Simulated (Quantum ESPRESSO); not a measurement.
# Collinear magnetic orders of HoIr with Quantum ESPRESSO, part 2 of 3

A self-consistent run ends on one state, which hangs on the start. Several orders of HoIr are started in Quantum ESPRESSO and their energies compared.

Quantum ESPRESSO 7.5; PBE with U = 6 eV on Ho f (atomic projectors); plane waves with SSSP 1.3 efficiency PBE potentials, no spin-orbit coupling.

So far, absolute magnetization (μB): step 2 (run 1, typed as ferro +) 4.15.

## 3. Run 2 (antiferro q=(1/2,1/2,1/2) +−)

The cell is doubled to 4 atoms to hold this order. The wavevector q is in fractions of the reciprocal vectors of the crystal's primitive cell, as the cells of these inputs are built from it; moments change sign between cells as cos(2π q·R).

Input file pw.in:

```
&CONTROL
  calculation = 'scf'
  prefix = 'pwscf'
  outdir = './tmp'
  pseudo_dir = './pseudo'
  disk_io = 'nowf'
  tprnfor = .true.
  tstress = .true.
/
&SYSTEM
  ibrav = 0
  celldm(1) = 8
  nat = 4
  ntyp = 3
  ecutwfc = 50
  ecutrho = 400
  nbnd = 46
  occupations = 'smearing'
  smearing = 'fd'
  degauss = 0.00999582
  nspin = 2
  starting_magnetization(1) = 0.1905
  starting_magnetization(2) = -0.1905
  starting_magnetization(3) = 0
/
&ELECTRONS
  conv_thr = 8d-09
  electron_maxstep = 150
  mixing_beta = 0.3
/
ATOMIC_SPECIES
Ho1   164.9303 Ho.paw.z_21.atompaw.wentzcovitch.v1.2.upf
Ho2   164.9303 Ho.paw.z_21.atompaw.wentzcovitch.v1.2.upf
Ir    192.2170 Ir_pbe_v1.2.uspp.F.UPF
CELL_PARAMETERS alat
   1.5982358699022    0.0000000000000    0.0000000000000
   0.7991179349511    0.7991179349511    0.0000000000000
   0.7991179349511    0.0000000000000    0.7991179349511
ATOMIC_POSITIONS crystal
Ho1     0.0000000000    0.0000000000    0.0000000000
Ho2     0.5000000000    0.0000000000    0.0000000000
Ir      0.7500000000    0.5000000000    0.5000000000
Ir      0.2500000000    0.5000000000    0.5000000000
K_POINTS automatic
4 8 8 0 0 0
HUBBARD {atomic}
U Ho1-4f 6.0000
U Ho2-4f 6.0000
```

Run with:

```
> OMP_NUM_THREADS=1 mpirun -n 2 pw.x -nk 2 -in pw.in > pw.out
```

Log:

```text
[banner, memory and clock lines left out]
Program PWSCF v.7.5 starts

     file Ho.paw.z_21.atompaw.wentzcovitch.v1.2.upf: wavefunction(s)  6S 0P 5D 0D 4F 0F renormalized
     file Ho.paw.z_21.atompaw.wentzcovitch.v1.2.upf: wavefunction(s)  6S 0P 5D 0D 4F 0F renormalized
     Message from routine setup:
     using ibrav=0 with symmetry is DISCOURAGED, use correct ibrav instead

     bravais-lattice index     =            0
     lattice parameter (alat)  =       8.0000  a.u.
     unit-cell volume          =     522.5557 (a.u.)^3
     number of atoms/cell      =            4
     number of atomic types    =            3
     number of electrons       =        72.00
     number of Kohn-Sham states=           46
     kinetic-energy cutoff     =      50.0000  Ry
     charge density cutoff     =     400.0000  Ry
     scf convergence threshold =      8.0E-09
     mixing beta               =       0.3000
     number of iterations used =            8  plain     mixing
     Exchange-correlation= SLA  PW   PBE  PBE
                           (   1   4   3   4   0   0   0)
     Hubbard projectors: atomic
     Hubbard parameters of DFT+U (Dudarev formulation) in eV:
     U(Ho1-4f) =  6.0000
     U(Ho2-4f) =  6.0000

     Internal variables: lda_plus_u =T, lda_plus_u_kind = 0

     Internal variables: orbital_resolved =F, hub_pot_fix =F, apply_U = F

     celldm(1)=   8.000000  celldm(2)=   0.000000  celldm(3)=   0.000000
     celldm(4)=   0.000000  celldm(5)=   0.000000  celldm(6)=   0.000000

     crystal axes: (cart. coord. in units of alat)
               a(1) = (   1.598236   0.000000   0.000000 )
               a(2) = (   0.799118   0.799118   0.000000 )
               a(3) = (   0.799118   0.000000   0.799118 )

     reciprocal axes: (cart. coord. in units 2 pi/alat)
               b(1) = (  0.625690 -0.625690 -0.625690 )
               b(2) = (  0.000000  1.251380  0.000000 )
               b(3) = (  0.000000  0.000000  1.251380 )

     PseudoPot. # 1 for Ho read from file:
     Ho.paw.z_21.atompaw.wentzcovitch.v1.2.upf
     Pseudo is Projector augmented-wave + core cor, Zval = 21.0

     PseudoPot. # 2 for Ho read from file:
     Ho.paw.z_21.atompaw.wentzcovitch.v1.2.upf
     Pseudo is Projector augmented-wave + core cor, Zval = 21.0

     PseudoPot. # 3 for Ir read from file:
     Ir_pbe_v1.2.uspp.F.UPF
     Pseudo is Ultrasoft + core correction, Zval = 15.0

     atomic species   valence    mass     pseudopotential
     Ho1              21.00   164.93030     Ho( 1.00)
     Ho2              21.00   164.93030     Ho( 1.00)
     Ir               15.00   192.21700     Ir( 1.00)

     Starting magnetic structure
     atomic species   magnetization
     Ho1             0.191
     Ho2            -0.191
     Ir              0.000

     48 Sym. Ops., with inversion, found

   Cartesian axes

     site n.     atom                  positions (alat units)
         1        Ho1    tau(   1) = (   0.0000000   0.0000000   0.0000000  )
         2        Ho2    tau(   2) = (   0.7991179   0.0000000   0.0000000  )
         3        Ir     tau(   3) = (   1.9977948   0.3995590   0.3995590  )
         4        Ir     tau(   4) = (   1.1986769   0.3995590   0.3995590  )

     number of k points=    19  Fermi-Dirac smearing, width (Ry)=  0.0100
                       cart. coord. in units 2pi/alat
        k(    1) = (   0.0000000   0.0000000   0.0000000), wk =   0.0039062
        k(    2) = (   0.0000000   0.0000000   0.1564225), wk =   0.0234375
        k(    3) = (   0.0000000   0.0000000   0.3128449), wk =   0.0234375
        k(    4) = (   0.0000000   0.0000000   0.4692674), wk =   0.0234375
        k(    5) = (   0.0000000   0.0000000  -0.6256899), wk =   0.0117188
        [... 14 further k-points ...]

     Dense  grid:    70721 G-vectors     FFT dimensions: (  81,  60,  60)

     Smooth grid:    25101 G-vectors     FFT dimensions: (  60,  45,  45)

     Generating pointlists ...
     new r_m :   0.2855 (alat units)  2.2838 (a.u.) for type    1
     new r_m :   0.2855 (alat units)  2.2838 (a.u.) for type    2
     new r_m :   0.2855 (alat units)  2.2838 (a.u.) for type    3

     Initial potential from superposition of free atoms

     starting charge      70.9914, renormalised to      72.0000

     negative rho (up, down):  3.660E-01 3.660E-01

     STARTING HUBBARD OCCUPATIONS:

     =================== HUBBARD OCCUPATIONS ===================
     ------------------------ ATOM    1 ------------------------
     Tr[ns(  1)] (up, down, total) =   7.00000  3.00000 10.00000
     Atomic magnetic moment for atom   1 =   4.00000
     [... lines left out ...]
     ------------------------ ATOM    2 ------------------------
     Tr[ns(  2)] (up, down, total) =   3.00000  7.00000 10.00000
     Atomic magnetic moment for atom   2 =  -4.00000
     [... lines left out ...]
     Number of occupied Hubbard levels =   20.0000

     Atomic wfc used for Hubbard projectors are NOT orthogonalized

     Starting wfcs are   88 randomized atomic wfcs
     Checking if some PAW data can be deallocated...

     Self-consistent Calculation

     iteration #  1     ecut=    50.00 Ry     beta= 0.30
     Davidson diagonalization with overlap
     ethr =  1.00E-02,  avg # of iterations =  2.0

     =================== HUBBARD OCCUPATIONS ===================
     ------------------------ ATOM    1 ------------------------
     Tr[ns(  1)] (up, down, total) =   7.00050  4.62734 11.62785
     Atomic magnetic moment for atom   1 =   2.37316
     [... lines left out ...]
     ------------------------ ATOM    2 ------------------------
     Tr[ns(  2)] (up, down, total) =   2.07923  6.99934  9.07856
     Atomic magnetic moment for atom   2 =  -4.92011
     [... lines left out ...]
     Number of occupied Hubbard levels =   20.7064

     negative rho (up, down):  3.341E-01 3.342E-01

     total energy              =   -2020.12533657 Ry
     estimated scf accuracy    <       5.08518178 Ry

     total magnetization       =    -2.59 Bohr mag/cell
     absolute magnetization    =     7.91 Bohr mag/cell

     iteration #  2     ecut=    50.00 Ry     beta= 0.30
     Davidson diagonalization with overlap
     ethr =  7.06E-03,  avg # of iterations =  6.2

     negative rho (up, down):  3.353E-01 3.357E-01

     total energy              =   -2017.83777261 Ry
     estimated scf accuracy    <     101.15627410 Ry

     total magnetization       =    -0.78 Bohr mag/cell
     absolute magnetization    =     1.05 Bohr mag/cell

     [... further iterations left out ...]

     iteration # 44     ecut=    50.00 Ry     beta= 0.30
     Davidson diagonalization with overlap
     ethr =  1.45E-10,  avg # of iterations =  2.1

     negative rho (up, down):  3.201E-01 3.247E-01

     total energy              =   -2022.60631267 Ry
     estimated scf accuracy    <       0.00000002 Ry

     total magnetization       =     0.06 Bohr mag/cell
     absolute magnetization    =     8.12 Bohr mag/cell

     iteration # 45     ecut=    50.00 Ry     beta= 0.30
     Davidson diagonalization with overlap
     ethr =  2.37E-11,  avg # of iterations =  3.4

     negative rho (up, down):  3.201E-01 3.247E-01

     Magnetic moment per site  (integrated on atomic sphere of radius R)
     atom   1 (R=0.285)  charge= 18.7258  magn=  4.0277
     atom   2 (R=0.285)  charge= 18.7676  magn= -3.8935
     atom   3 (R=0.285)  charge= 13.4919  magn= -0.0600
     atom   4 (R=0.285)  charge= 13.4919  magn= -0.0600

     End of self-consistent calculation

     =================== HUBBARD OCCUPATIONS ===================
     ------------------------ ATOM    1 ------------------------
     Tr[ns(  1)] (up, down, total) =   7.01473  3.03490 10.04964
     Atomic magnetic moment for atom   1 =   3.97983
     [... lines left out ...]
     ------------------------ ATOM    2 ------------------------
     Tr[ns(  2)] (up, down, total) =   3.17876  7.01340 10.19216
     Atomic magnetic moment for atom   2 =  -3.83464
     [... lines left out ...]
     Number of occupied Hubbard levels =   20.2418

     [... lines left out ...]
     the Fermi energy is    19.2910 ev

!    total energy              =   -2022.60631268 Ry
     estimated scf accuracy    <          2.9E-09 Ry
     smearing contrib. (-TS)   =      -0.04651681 Ry
     internal energy E=F+TS    =   -2022.55979587 Ry

     The total energy is F=E-TS. E is the sum of the following terms:
     one-electron contribution =    -368.44356270 Ry
     hartree contribution      =     227.35401014 Ry
     xc contribution           =    -162.01304758 Ry
     ewald contribution        =    -749.21975772 Ry
     Hubbard energy            =       0.30477899 Ry
     one-center paw contrib.   =    -970.54221701 Ry

     total magnetization       =     0.06 Bohr mag/cell
     absolute magnetization    =     8.12 Bohr mag/cell

     convergence has been achieved in  45 iterations

     negative rho (up, down):  3.201E-01 3.247E-01

     Forces acting on atoms (cartesian axes, Ry/au):

     atom    1 type  1   force =     0.00000000    0.00000000    0.00000000
     atom    2 type  2   force =    -0.00000000   -0.00000000    0.00000000
     atom    3 type  3   force =     0.00000000   -0.00000000   -0.00000000
     atom    4 type  3   force =     0.00000000    0.00000000   -0.00000000

     Total force =     0.000000     Total SCF correction =     0.000000

     Computing stress (Cartesian axis) and pressure

     negative rho (up, down):  3.201E-01 3.247E-01
          total   stress  (Ry/bohr**3)                   (kbar)     P=       61.41
   0.00041745  -0.00000000  -0.00000000           61.41       -0.00       -0.00
  -0.00000000   0.00041745  -0.00000000           -0.00       61.41       -0.00
  -0.00000000   0.00000000   0.00041745           -0.00        0.00       61.41
```

Wall time 6.9 min (2 MPI ranks of Intel Xeon Platinum 8488C (Sapphire Rapids), shared host); peak memory 0.98 GiB; 14 min of CPU time.

Spin moment in the atom's sphere by atom:

```
atom  spin moment in the atom's sphere (μB)
 Ho1                                   4.03
 Ho2                                  -3.89
 Ir3                                  -0.06
 Ir4                                  -0.06
```

Numbers from this step:

```
smearing term TS       : 0.6329 eV
pressure               : 6.141 GPa
magnetization          : 0.06 μB
absolute magnetization : 8.124 μB
final state            : antiferromagnetic
```

Spin density in the ac plane at fractional y = 0.000, with atoms of Ho within 0.2 Å of it.

Ten even steps from '_' (-6.1 e/Å³) to '@' (5.8 e/Å³), each cell a mean:
```
@@%%++++++++++==--..__--==++++++++++##
**##**++++++++++====::--==++++++++++++
++++++++++++++++++++======++++++++++++
++++++++++++++++++++++++++++++++++++++
++++++++++++++++++++++++++++++++++++++
++++++++++++++++++++++++++++++++++++++
++++++++++++++++++++++++++++++++++++++
++++++++++++++++++++++++++++++++++++++
++++++++++++++++++++++++++++++++++++++
++++++++++++====++++++++++++++++++++++
++++++++++++==----==++++++++++++++**++
**++++++++++==--..::==++++++++++++##%%
@@**++++++++++==..__::==++++++++++##@@
```
Columns run along a (6.8 Å), rows up along c (4.8 Å). Atoms in or near the plane, at fractional coordinates: Ho at (0.00, 0.00), Ho at (0.50, 0.00).

Valence density in the ac plane at fractional y = 0.000, with atoms of Ho within 0.2 Å of it. It is the smooth field of the valence electrons, not physical close to the nuclei.

Values in e/Å³, 7 rows by 16 columns, each cell a mean:
```
14 10  3  0  0  0  1  7 13 10  3  0  0  0  1  7
 1  3  2  1  0  0  0  0  1  3  2  1  0  0  0  0
 0  0  0  0  0  0  0  0  0  0  0  0  0  0  0  0
 0  0  0  0  0  0  0  0  0  0  0  0  0  0  0  0
 0  0  0  0  0  0  0  0  0  0  0  0  0  0  0  0
 1  0  0  0  0  2  4  3  1  0  0  0  0  2  4  4
12  3  0  0  0  1  8 16 12  3  0  0  0  1  8 16
```
Columns run along a (6.8 Å), rows up along c (4.8 Å). Atoms in or near the plane, at fractional coordinates: Ho at (0.00, 0.00), Ho at (0.50, 0.00).

## 4. Run 3, typed as antiferro q=(0,0,1/2) +−

The cell is doubled to 4 atoms to hold this order.

pw.in: that of step 3 with these lines changed.

```diff
@@ -35,12 +35,12 @@
 CELL_PARAMETERS alat
-   1.5982358699022    0.0000000000000    0.0000000000000
-   0.7991179349511    0.7991179349511    0.0000000000000
-   0.7991179349511    0.0000000000000    0.7991179349511
+   0.7991179349511    0.0000000000000    0.0000000000000
+   0.0000000000000    0.7991179349511    0.0000000000000
+   0.0000000000000    0.0000000000000    1.5982358699022
 ATOMIC_POSITIONS crystal
 Ho1     0.0000000000    0.0000000000    0.0000000000
-Ho2     0.5000000000    0.0000000000    0.0000000000
-Ir      0.7500000000    0.5000000000    0.5000000000
-Ir      0.2500000000    0.5000000000    0.5000000000
+Ho2     0.0000000000    0.0000000000    0.5000000000
+Ir      0.5000000000    0.5000000000    0.2500000000
+Ir      0.5000000000    0.5000000000    0.7500000000
 K_POINTS automatic
-4 8 8 0 0 0
+8 8 4 0 0 0
 HUBBARD {atomic}
```

Log:

```text
     [... lines left out ...]
Program PWSCF v.7.5 starts
     [... lines left out ...]
     number of atoms/cell      =            4
     [... lines left out ...]
     number of electrons       =        72.00
     number of Kohn-Sham states=           46
     kinetic-energy cutoff     =      50.0000  Ry
     charge density cutoff     =     400.0000  Ry
     scf convergence threshold =      8.0E-09
     [... lines left out ...]
     16 Sym. Ops., with inversion, found
     [... lines left out ...]
     number of k points=    45  Fermi-Dirac smearing, width (Ry)=  0.0100
     [... lines left out ...]
     iteration # 62     ecut=    50.00 Ry     beta= 0.30
     [... lines left out ...]
     Magnetic moment per site  (integrated on atomic sphere of radius R)
     atom   1 (R=0.285)  charge= 18.7289  magn=  4.0220
     atom   2 (R=0.285)  charge= 18.9241  magn= -3.4437
     atom   3 (R=0.285)  charge= 13.4858  magn=  0.0059
     atom   4 (R=0.285)  charge= 13.4858  magn=  0.0059
     [... lines left out ...]
     Tr[ns(  1)] (up, down, total) =   7.01438  3.05808 10.07245
     [... lines left out ...]
     Tr[ns(  2)] (up, down, total) =   3.57423  6.99345 10.56768
     [... lines left out ...]
     the Fermi energy is    19.0328 ev
!    total energy              =   -2022.78878584 Ry
     estimated scf accuracy    <          4.0E-09 Ry
     smearing contrib. (-TS)   =      -0.01985530 Ry
     [... lines left out ...]
     total magnetization       =     0.62 Bohr mag/cell
     absolute magnetization    =     7.58 Bohr mag/cell
     convergence has been achieved in  62 iterations
     [... lines left out ...]
     Total force =     0.023661     Total SCF correction =     0.000093
     [... lines left out ...]
          total   stress  (Ry/bohr**3)                   (kbar)     P=       65.60
     [... lines left out ...]
```

The job ended after 11 min (2 MPI ranks; peak memory 1.1 GiB).

Spin moment in the atom's sphere by atom:

```
atom  spin moment in the atom's sphere (μB)
 Ho1                                   4.02
 Ho2                                  -3.44
 Ir3                                   0.01
 Ir4                                   0.01
```

Numbers from this step:

```yaml
smearing_term_ts: 0.2701 eV
pressure: 6.560 GPa
magnetization: 0.619 μB
absolute_magnetization: 7.584 μB
final_state: ferrimagnetic
```

[end of part 2 of 3]

[Logs and program files are shortened in this print: banners, set-up blocks, solver, clock and traceback lines can be left out without a mark of their own.]

[Logs are printed without paths, hosts, clocks, repeated set-up lines and the standing remarks that a program may print on its own settings, such as how far it seeks lower states.]

[Hosts, paths, dates, database ids (printed as entryN), source tags and the programs' standing remarks are cut or masked in the printed files.]

[Where a cell is said to come from a database of computed structures, the database is the Materials Project.]
